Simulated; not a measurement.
# Charge state 0 of V_F in CsHgF3 (Pm-3m), part 2 of 3

Wanted: the geometry of V_F at charge 0 in CsHgF3 (Pm-3m), and the states that it brings. We take a cell of 40 host atoms with 1 F taken out.

Plane-wave PAW DFT, PBEsol; relaxation and single points of a defect supercell.

So far: Set-up; Relaxing the atoms, PBEsol.

## Step 3: Single point on the relaxed structure

Level of this step: plane-wave PAW DFT, PBEsol; single point of a neutral defect supercell on the structure relaxed with PBEsol.

The relaxed structure is kept and the sampling changed to a 2×2×2 shifted mesh. This run also reports how far each state near the gap is spread, and the spin density at the nuclei.

The sampling is now a 2×2×2 shifted mesh.

q0_M1.point/input.yaml reads:

```yaml
crystal:
  checkpoint: "../q0_M1.relax.run"
  host: checkpoint
basis:
  ecutwfc: 420
  xc_grid: 2
hamiltonian:
  xc: pbesol
kpoints:
  mp_grid: { grid: [2, 2, 2], shift: [0.5, 0.5, 0.5] }
magnetization:
  spin_polarized: true
  initial_magnetization: 1
  spin_locking: { lock_magnetization: hard }
scf:
  occupations: { method: fermi_dirac, width: 0.01 }
  max_iter: 80
output:
  forces: true
  eigenvalues: true
  charged_corrections:
    epsilon: 3.33
    static_epsilon: 15.26
    defect_position: [0.25, 0.5, 0.25]
  eigenstates: { localisation: true }
  populations: true
  efg: {}
  band_densities: [{ bands: [v1, v1] }, { bands: [c1, c1] }]
  write_density: true
  write_potential: true
  volumetric_format: npy
checkpoint:
  read: "../q0_M1.relax.run"
  write: "../q0_M1.point.run"
  compress: false
  write_wavefunctions: false
  write_every: 100000
```

Launch:

```
> dft run input.yaml --threads 4 --pin off --max-ram 6594MiB --backend cpu --events-out ev --progress --plain --runs-dir out
```

Numbers of over 12 decimals in the logs are rounded to 6 here.

What it wrote:

```text
[...]
crystal.checkpoint: the structure is that of <dir>, a `relax` run, at its step 11: its result, under pbesol at a charge of 0 e; 39 atoms read, 0 with a starting moment; crystal.structure_sha256 for this input is
Cs, Hg: output.efg is read without spin–orbit coupling, which moves field gradients at and beside such atoms by some per cent and up to a factor of two; PAW files take it under magnetization.noncollinear and magnetization.spin_orbit
[...]
Crystal: 39 atoms, lattice volume = 764.283 Å³
Basis set: ecut = 420 eV, 14939 PW (Γ), exchange–correlation on 128×128×128 points (8 copies of the dense FFT grid, shifted against one another)
Bands: 237, of which v1, the nominal top of the filled ones, is band 197 counted from 1 (196 counted from 0)
Symmetry: 1 space group operations
[...]
k-points: 4 of 8 (time reversal used)
[...]
Stability of the state it starts from, as read at its close in the collinear treatment: not read negative (Ritz values of 1 − χ₀K, real part plus size of imaginary part, from 1.0 to 1.2, by its mixing steps under no symmetry); [...]
Starting moments: Σ|m| = 1 μB on 39 of 39 sites; this step starts from the density that it was given
[...]
iter 1 solved again at ethr=1.31e-5 eV; its pass at ethr=3.10e-3 eV (dr2=5.17e-2 eV) is discarded
[...]
SCF iter  10: F=-172452.919687 eV  HF=-172452.919687 eV  |F-HF|=2.12e-9  |Δ(HF+E_count)|=   1.69e-8  Δρ=5.32e-7 (↑5.17e-7 ↓5.32e-7)  dr2=6.10e-9  dr2_m=1.69e-10  M=1.000 μB ∫|m|=1.029 μB  ethr=4.43e-12  ⟨swp⟩=6.5  Hψ=9108  notcnv=0
SCF 1 converged in 10 iterations: F = -172452.919687 eV  dr2 = 6.10e-9
[...]
SCF converged after 10 iterations
[...]
Magnetization: 1.0000 μB (197.0000 up, 196.0000 down)
Absolute magnetization: 1.0335 μB (∫|ρ↑−ρ↓|, with the PAW one-centre terms)
[...]
Per-site moments (μB) at R_I (Å): [(0.00183738, 1.320691), (0.024500, 0.919153), (0.00871666, 0.919253), [... 36 left out ...]
Free energy (F): -172452.919687 eV
[...]
Internal energy: -172452.919687 eV  (E = F + TS)
E sigma→0 (E₀):  -172452.919687 eV
Fermi energy:    6.847883 (↑ 7.408964, ↓ 6.068778) eV
[...]
--- Forces (eV/Å), atoms counted from 1 ---
  atom   1  Cs    -0.01717494     0.00214368     0.00125650
  atom   2  Hg    -0.00247185    -0.06164205     0.00239190
  atom   3  F      0.02616380     0.02138325    -0.00012564
  atom   4  F      0.00051040     0.02141633     0.00672669
  [... 4 atoms left out ...]
  atom   9  F     -0.00012025     0.02190755    -0.01157762
  [... 2 atoms left out ...]
  atom  12  Hg     0.00055178     0.06115356     0.00045762
  atom  13  F      0.02102266    -0.02385212     0.00010514
  atom  14  F      0.00002403    -0.01927317     0.00100192
  [... 3 atoms left out ...]
  atom  18  F      0.00007265    -0.01971924    -0.00311282
  [... 3 atoms left out ...]
  atom  22  F     -0.02660079     0.02067851     0.00052861
  [... 9 atoms left out ...]
  atom  32  F     -0.02516025    -0.02309256     0.00031803
  [... 7 atoms left out ...]
  max |Σ_I F_I| component: 4.00e-6 eV/Å
--- PAW observables at the nuclei: V_zz in 10²¹ V/m², potentials from the cell's mean, atoms counted from 1 ---
  [... 2 lines on atoms farther from the defect left out ...]
  atom   2  Hg V_zz =   +22.786745   η = 0.0748   by run symmetry: allowed
            electrostatic potential = -16787.933112 V   contact ρ = 14111145.060026 e/Å³   contact ρ_s (e/Å³): all electrons +35.171917, valence +35.207541
  atom   3  F  V_zz =   +13.537788   η = 0.0335   by run symmetry: allowed
[...]
atom   4  F  V_zz =   +13.364293   η = 0.0499   by run symmetry: allowed
[...]
atom   9  F  V_zz =   +13.362715   η = 0.0498   by run symmetry: allowed
[...]
atom  12  Hg V_zz =   +22.733351   η = 0.0153   by run symmetry: allowed
[...]
atom  13  F  V_zz =   +13.430026   η = 0.0520   by run symmetry: allowed
[...]
atom  14  F  V_zz =   +13.479939   η = 0.0379   by run symmetry: allowed
[...]
atom  18  F  V_zz =   +13.480127   η = 0.0380   by run symmetry: allowed
[...]
atom  22  F  V_zz =   +13.545298   η = 0.0333   by run symmetry: allowed
[...]
atom  32  F  V_zz =   +13.436197   η = 0.0521   by run symmetry: allowed
[...]
--- Band table (eV; the first three rows and the last of 8) ---
[...]
[... further k-points left out ...]
--- Löwdin populations: 39 sites ---
  site symbol       q [e]    m [muB]
     0     Cs      8.1983     0.0213
     1     Hg     18.6758     0.0803
     2      F      7.6688     0.0098
     3      F      7.6709     0.0082
  [... 4 atoms left out ...]
     8      F      7.6709     0.0083
  [... 2 atoms left out ...]
    11     Hg     18.6768     0.0819
    12      F      7.6702     0.0090
    13      F      7.6696     0.0092
  [... 3 atoms left out ...]
    17      F      7.6696     0.0092
  [... 3 atoms left out ...]
    21      F      7.6688     0.0098
  [... 9 atoms left out ...]
    31      F      7.6702     0.0090
  [... 7 atoms left out ...]
  spilling = 0.004650 (of n_electrons = 393.000000)
--- Band densities, each state counted as filled ---
  window                                       electrons  max residual (eV)  cut levels
  bands: [v1, v1]                    1.000000 + 1.000000             6.3e-5           0
  bands: [c1, c1]                    1.000000 + 1.000000             1.1e-4           0
```

Elapsed: 2.1 min, on 4 threads of Arm Neoverse V2, shared host; peak memory 3.7 GiB; 7.9 min of CPU time.

Under PBEsol at a 2×2×2 shifted mesh the largest force component on this structure is 0.15 eV/Å, so it isn't at rest in these settings.

From eigenstates.tsv, first k-point; energies on the run's zero. The participation number counts the atoms that a state is spread over, of 39; bands count from 0.

| spin | band | energy (eV) | occupation | participation | largest share on | share |
| --- | --- | --- | --- | --- | --- | --- |
| down | 190 | 4.122 | 1.00 | 23.4 | Hg31 | 0.08 |
| down | 191 | 4.491 | 1.00 | 14.7 | F5 | 0.18 |
| down | 192 | 5.164 | 1.00 | 19.7 | Hg12 | 0.10 |
| down | 193 | 5.171 | 1.00 | 21.3 | Hg21 | 0.09 |
| down | 194 | 5.210 | 1.00 | 23.2 | Hg7 | 0.07 |
| down | 195 | 5.250 | 1.00 | 12.8 | Hg36 | 0.14 |
| down | 196 | 6.887 | 0.00 | 24.4 | Hg12 | 0.08 |
| down | 197 | 8.095 | 0.00 | 16.5 | Hg2 | 0.15 |
| down | 198 | 8.301 | 0.00 | 17.7 | Hg12 | 0.13 |
| down | 199 | 8.457 | 0.00 | 17.3 | Hg31 | 0.11 |
| down | 200 | 9.022 | 0.00 | 20.1 | Hg36 | 0.11 |
| up | 191 | 4.462 | 1.00 | 14.6 | F5 | 0.18 |
| up | 192 | 5.139 | 1.00 | 20.4 | Hg31 | 0.10 |
| up | 193 | 5.147 | 1.00 | 21.4 | Hg21 | 0.09 |
| up | 194 | 5.186 | 1.00 | 22.9 | Hg7 | 0.07 |
| up | 195 | 5.229 | 1.00 | 12.5 | Hg36 | 0.14 |
| up | 196 | 6.809 | 1.00 | 24.2 | Hg12 | 0.08 |
| up | 197 | 8.009 | 0.00 | 16.3 | Hg2 | 0.15 |
| up | 198 | 8.229 | 0.00 | 18.0 | Hg12 | 0.12 |
| up | 199 | 8.397 | 0.00 | 17.4 | Hg31 | 0.11 |
| up | 200 | 8.958 | 0.00 | 20.3 | Hg36 | 0.11 |
| up | 201 | 9.159 | 0.00 | 24.6 | Hg26 | 0.08 |

Under PBEsol at the first k-point of a 2×2×2 shifted mesh, the highest filled state is spin up, spread over 24 of 39 atoms, and the lowest empty one, 0.08 eV above it, is spin down, spread over 24 of 39 atoms.

Valence electrons by atom (Löwdin), nearest atoms first, with the excess over far atoms of the same element, which can also hold differences between inequivalent host sites (the log counts sites from 0):

| atom | distance from the centre (Å) | electrons | excess |
| --- | --- | --- | --- |
| Hg2 | 2.24 | 18.676 | 0.056 |
| Hg12 | 2.26 | 18.677 | 0.057 |
| F3 | 3.06 | 7.669 | -0.003 |
| F22 | 3.07 | 7.669 | -0.003 |
| F13 | 3.08 | 7.670 | -0.002 |
| F4 | 3.09 | 7.671 | -0.001 |
| F9 | 3.09 | 7.671 | -0.001 |
| F14 | 3.09 | 7.670 | -0.003 |

The atoms' spheres hold 0.39 of the 1 μB, none over 0.03 μB.

Contact couplings A = (2/3) μ0 ge μB gN μN ρs / (2S h), for each element's most abundant magnetic isotope:

| atom | isotope | distance from the centre (Å) | contact spin density (e/Å³) | A (MHz) |
| --- | --- | --- | --- | --- |
| Hg12 | 199Hg | 2.26 | 36.0 | 4316.6 |
| Hg2 | 199Hg | 2.24 | 35.2 | 4219.9 |
| Hg16 | 199Hg | 5.10 | 33.0 | 3964.1 |
| Hg7 | 199Hg | 5.10 | 32.8 | 3939.3 |
| Hg31 | 199Hg | 5.11 | 32.2 | 3864.9 |
| Hg36 | 199Hg | 6.86 | 31.8 | 3821.0 |
| Hg21 | 199Hg | 5.10 | 30.6 | 3668.6 |
| Hg26 | 199Hg | 6.85 | 29.9 | 3591.9 |
| F38 | 19F | 5.58 | 0.408 | 254.6 |
| F33 | 19F | 5.57 | 0.408 | 254.6 |

Spin density in the bc plane at fractional x = 0.250, through the centre, with atoms of Hg and F within 0.45 Å of it.

Ten even steps from '0' (-0.27 × 1e-2 e/Å³) to '9' (3.78 × 1e-2 e/Å³), each cell a mean:
```
00000012000000000012100000
00000111000000000011110000
00011111110000001111111000
00111111111000001211121100
10111011011111101211022112
31111186011125511318513127
21111043011113301314212114
00111100111000001210022100
00011111111000001111121100
00001111110000000111111000
00000011000000000011000000
00000023100000000013100000
00000146100000000047200000
00000011000000000011000000
00001111111111111111111000
00011122222111112222211000
10000011022211122201001001
21000178112211222039500002
11000034022211122114200001
00011111222111122211111000
00001122211111111222211000
00000001011100111001000000
00000023100000000024200000
00000135100000000035200000
```
Columns run along b (9.1 Å), rows up along c (9.1 Å). Atoms in or near the plane, at fractional coordinates: Hg at (0.25, 0.25), F at (0.27, 0.01), F at (0.00, 0.25), Hg at (0.25, 0.75), F at (0.27, 0.50), F at (0.99, 0.75), Hg at (0.75, 0.25), F at (0.73, 0.01), Hg at (0.75, 0.75), F at (0.73, 0.50), F at (0.51, 0.75).

Electrostatic potential energy in the bc plane at fractional x = 0.250, through the centre, with atoms of Hg and F within 0.45 Å of it. With pseudopotentials it is smooth inside the atoms' cores, unlike the true potential.

Values in eV, 13 rows by 16 columns, each cell a mean:
```
 11  11  11   0 -18   2  12  11  11  12   9 -13 -10  10  11  11
 11  11   9   2   0   7  11  12  11  11   9   2   0   7  10  11
-18   7  -3 -32 -36 -16   7  -9 -22   2  -5 -33 -36 -16   6 -15
-26   5  -6 -35 -37 -20   6 -14 -29  -1  -7 -36 -37 -19   5 -23
 10  11   7  -4  -8   4  10  11  10  11   7  -4  -7   4  10  10
 11  11  11   4  -9   5  12  11  11  12  10  -5  -2  11  11  11
 11  11  12 -12 -36 -10  12  11  11  11   4 -33 -27   9  11  11
 11  11  11   6  -3   7  11  11  11  11  10  -1   1  10  11  11
  1  10   4 -15 -21  -5   8  10  10   9   2 -17 -20  -2   9   5
-34   0  -7 -37 -38 -26   5  10  10   8 -11 -38 -38 -21   6 -25
 -5   9   2 -22 -29 -10   7  10  10   9  -1 -25 -28  -7   9   1
 11  11  10   6   1   8  10  10  10  11   9   3   3   9  11  11
 11  11  11 -11 -33  -7  12  11  11  11   6 -29 -25   9  11  11
```
Columns run along b (9.1 Å; values clipped at the 3rd and 97th percentile), rows up along c (9.1 Å). Atoms in or near the plane, at fractional coordinates: Hg at (0.25, 0.25), F at (0.27, 0.01), F at (0.00, 0.25), Hg at (0.25, 0.75), F at (0.27, 0.50), F at (0.99, 0.75), Hg at (0.75, 0.25), F at (0.73, 0.01), Hg at (0.75, 0.75), F at (0.73, 0.50), F at (0.51, 0.75).

Valence density in the bc plane at fractional x = 0.250, through the centre, with atoms of Hg and F within 0.45 Å of it. It is the smooth field of the valence electrons, not physical close to the nuclei.

Ten even steps from '0' (0 e/Å³) to '9' (15 e/Å³), each cell a mean:
```
00000034100000000024200000
00000000000000000000000000
00000000000000000000000000
00000011000000000001100000
21000355200013100035420002
62001598300047300169830015
41001477300025200147620014
10000122100001000012210000
00000000000000000000000000
00000000000000000000000000
00000012100000000012100000
00000157300000000157300000
00000145200000000045200000
00000001000000000001000000
00000000000000000000000000
00000011000000000001100000
31000355200000000135410002
73001599400000000169830015
52001477300000000158620003
00000122100000000012200000
00000000000000000000000000
00000000000000000000000000
00000023100000000023100000
00000157300000000157400000
```
Columns run along b (9.1 Å), rows up along c (9.1 Å). Atoms in or near the plane, at fractional coordinates: Hg at (0.25, 0.25), F at (0.27, 0.01), F at (0.00, 0.25), Hg at (0.25, 0.75), F at (0.27, 0.50), F at (0.99, 0.75), Hg at (0.75, 0.25), F at (0.73, 0.01), Hg at (0.75, 0.75), F at (0.73, 0.50), F at (0.51, 0.75).

(Continued in part 3 of 3.)

[Logs are printed without paths, hosts, clocks, repeated set-up lines and the standing remarks that a program may print on its own settings, such as how far it seeks lower states.]

[Hosts, paths, dates, database ids (printed as entryN), source tags and the programs' standing remarks are cut or masked in the printed files.]

[A defect's name tells the site on which it was built; relaxed atoms can leave that site.]

[For some hosts the program warned that the k-mesh of the response run may be too coarse for force constants and the static dielectric constant; such warnings are not shown here.]
